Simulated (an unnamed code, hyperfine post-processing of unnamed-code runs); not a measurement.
# Hyperfine shifts in LiFeSi2O6 from spin-polarised DFT, part 2 of 2

Aim: the shifts that the unpaired electrons of Fe give to the NMR lines of 7Li, 29Si and 17O in LiFeSi2O6 at 320 K.

DFT, PBEsol+U, plane-wave PAW, default files, collinear spin, scalar-relativistic.

So far. Step 2 (Saturated spin state): Spin density in the ac plane at fractional y = 0.481, with atoms of Si and O within 0.2 Å of it. Step 4 (Other levels of theory): Contact fields (T) with all moments parallel; times on 4 threads of AMD EPYC 9R14 (Zen 4), shared host.

### 5. Scaling to the paramagnet

The shift is δ = B · g μB (S + 1) / (3 k_B (T − Θ)) with g = 2; at 320 K and Θ = 0 K one tesla gives 4898 ppm. The anisotropy is a sum over point dipoles on the Fe ions, scaled alike; on atoms bound to Fe, spin in their own p shell adds an anisotropy that this leaves out.

```
site  nucleus  δ_iso (ppm)  with the calculated Θ  reduced anisotropy (ppm)  asymmetry
  Li      7Li         1030                    966                      4180       0.17
  Si     29Si        14300                  13400                     -1090       0.65
O(1)      17O        23600                  22200                      6630       0.01
O(2)      17O         3560                   3350                       655       0.98
```

The reduced anisotropy is δ_zz − δ_iso, with zz the principal value farthest from δ_iso. The Weiss constant adds its own doubt: exchange couplings from semilocal functionals with a U can miss even their sign, and a Θ lower by 100 K would lower every shift by 24 %.

7Li MAS at 7.05 T (116.7 MHz), 40 kHz, 320 K; contact and dipolar shift alone, no orbital or quadrupolar part; lines under 1.5 % of the strongest are left out. Lines of the NMR spectrum (strongest = 100):

```
position (ppm)      label  intensity
       -2060.1      Li -9        2.3
       -1717.2      Li -8        7.8
       -1374.4      Li -7         23
       -1031.5      Li -6         60
        -688.7      Li -5        100
        -345.8      Li -4         84
          -2.9      Li -3         64
         339.9      Li -2         32
         682.8      Li -1         33
        1025.7  Li centre         34
        1368.5      Li +1         41
        1711.4      Li +2         28
        2054.2      Li +3         23
        2397.1      Li +4         34
        2740.0      Li +5         26
        3082.8      Li +6         23
        3425.7      Li +7         20
        3768.5      Li +8         27
        4111.4      Li +9         29
        4454.3     Li +10         23
        4797.1     Li +11         15
        5140.0     Li +12        7.7
        5482.8     Li +13        3.4
```

29Si MAS at 7.05 T (59.7 MHz), 40 kHz, 320 K; contact and dipolar shift alone, no orbital or quadrupolar part; lines under 1.5 % of the strongest are left out. NMR lines, with heights relative to the strongest:

```
position (ppm)      label  intensity
       12912.0      Si -2        5.8
       13582.3      Si -1         20
       14252.5  Si centre        100
       14922.7      Si +1         26
       15592.9      Si +2        3.4
```

### 6. A run that failed

One trial run was spoilt on purpose (a cutoff in the wrong unit).

The input, input.yaml:

```yaml
crystal:
  lattice:
    - [-10.744108, 0.0, 0.0]
    - [2.686027, -4.662813, 0.0]
    - [0.0, 0.0, 5.640242]
  atoms:
    - { symbol: Fe, position: [0.25, 0.0, -1.37e-08], spin: 5.0 }
    - { symbol: Fe, position: [0.75, 0.0, -1.37e-08], spin: 5.0 }
    - { symbol: Si, position: [0.25, 0.5, 0.3363183365] }
    - { symbol: Si, position: [0.75, 0.5, 0.3363183365] }
    - { symbol: Si, position: [0.0, 0.5, 0.6636816638] }
    - { symbol: Si, position: [0.5, 0.5, 0.6636816638] }
    - { symbol: O, position: [0.1851063131, 0.213690152, 0.1700630387] }
    - { symbol: O, position: [0.6851063131, 0.213690152, 0.1700630387] }
    - { symbol: O, position: [0.4217387574, 0.2136901355, 0.8299369584] }
    - { symbol: O, position: [0.9217387574, 0.2136901355, 0.8299369584] }
    - { symbol: O, position: [0.3797038269, 0.5188153077, 0.4999999999] }
    - { symbol: O, position: [0.8797038269, 0.5188153077, 0.4999999999] }
    - { symbol: O, position: [0.1202961731, 0.4811846923, 0.4999999999] }
    - { symbol: O, position: [0.6202961731, 0.4811846923, 0.4999999999] }
    - { symbol: O, position: [0.0782612426, 0.7863098645, 0.8299369584] }
    - { symbol: O, position: [0.5782612426, 0.7863098645, 0.8299369584] }
    - { symbol: O, position: [0.3148936869, 0.786309848, 0.1700630387] }
    - { symbol: O, position: [0.8148936869, 0.786309848, 0.1700630387] }
    - { symbol: Li, position: [0.0, 0.0, 1.94e-08] }
    - { symbol: Li, position: [0.5, 0.0, 1.94e-08] }
magnetization:
  spin_polarized: true
kpoints:
  mp_grid: { grid: [3, 5, 4] }
scf:
  lower_state_search: "off"
  occupations: { method: fermi_dirac, width: 0.02 }
  max_iter: 50
hamiltonian:
  xc: pbesol
  hubbard: [{ species: Fe, l: d, u_eff: 4 }]
output:
  efg:
    contact_densities: true
    quadrupole_moments_barn: { O: -0.02558, Li: -0.0401 }
  forces: true
basis:
  ecutwfc: "520 ev"
```

Run with:

```console
dft run input.yaml --threads 4 --pin off --max-ram 16384MiB --backend cpu --events-out ev --progress --plain --runs-dir out
```

What it wrote:

```text
Error: YAML parse error: error: line 44 column 12: unknown unit factor `ev` — a unit is read by its exact case: `eV` is a unit here, `ev` is not
  --> <input>:44:12
   |
42 |   forces: true
43 | basis:
44 |   ecutwfc: "520 ev"
   |            ^ unknown unit factor `ev` — a unit is read by its exact case: `eV` is a unit here, `ev` is not
45 | checkpoint: { write: ck, compress: false, write_wavefunctions: false, write_…
   |
```

Run time: 0.03 s. Hardware: 4 threads of AMD EPYC 9R14 (Zen 4), shared host; peak memory 0.032 GiB.

The program refused it. It gives no fields.

### 7. What came out

```yaml
spin_of_fe: 2.50
weiss_constant_mean_field_rough_not_used: -20 K
7li_contact_shift_at_320_k_theta_0_k: 1030 ppm
29si_contact_shift_at_320_k_theta_0_k: 14300 ppm
17o_contact_shift_at_320_k_theta_0_k: 23600, 3560 ppm
```

**Reading.** At 320 K the Fe moments shift 7Li on Li by 1030 ppm, 29Si on Si by 14300 ppm, 17O on O(1) by 23600 ppm and 17O on O(2) by 3560 ppm, scaled with a pure Curie law. No measured Weiss constant is at hand, and the one from single flips is too rough to scale with, so the shifts are given for a pure Curie law; each 30 K of Θ would move them by about 9 %. The flip reverses only 4 of the 6 nearest couplings; if all are alike and farther ones are small, Θ would be near -30 K, and at 320 K every shift would be 0.92 times the value at Θ = 0. The calculated Θ of -20 K would multiply them by 0.94. Over the levels shown that keep the moment, the field at Li runs from 0.209 T (PBEsol +U Fe 4 eV) to 0.223 T (PBEsol +U Fe 3 eV). All this holds only well above the ordering temperature and the strongest exchange, neither of which is computed. The orbital (chemical) shift and the pseudocontact shift from g anisotropy are not included. For anions bound to the magnetic ion the point-dipole anisotropy lacks the spin in their own p orbitals, and their lines are broad and relax fast. On O(1) total and valence fields differ by over a quarter of the total (by up to 0.40 times the total); that core part hangs on the functional and on the program's treatment of the cores, and where it exceeds the total neither size nor sign of the shift is settled. The dipole sum is for a spherical crystallite; bulk susceptibility, which broadens real lines, and quadrupolar couplings are left out.

[Logs are printed without paths, hosts, clocks, repeated set-up lines and the standing remarks that a program may print on its own settings, such as how far it seeks lower states.]

[Hosts, paths, dates, database ids (printed as entryN), source tags and the programs' standing remarks are cut or masked in the printed files.]
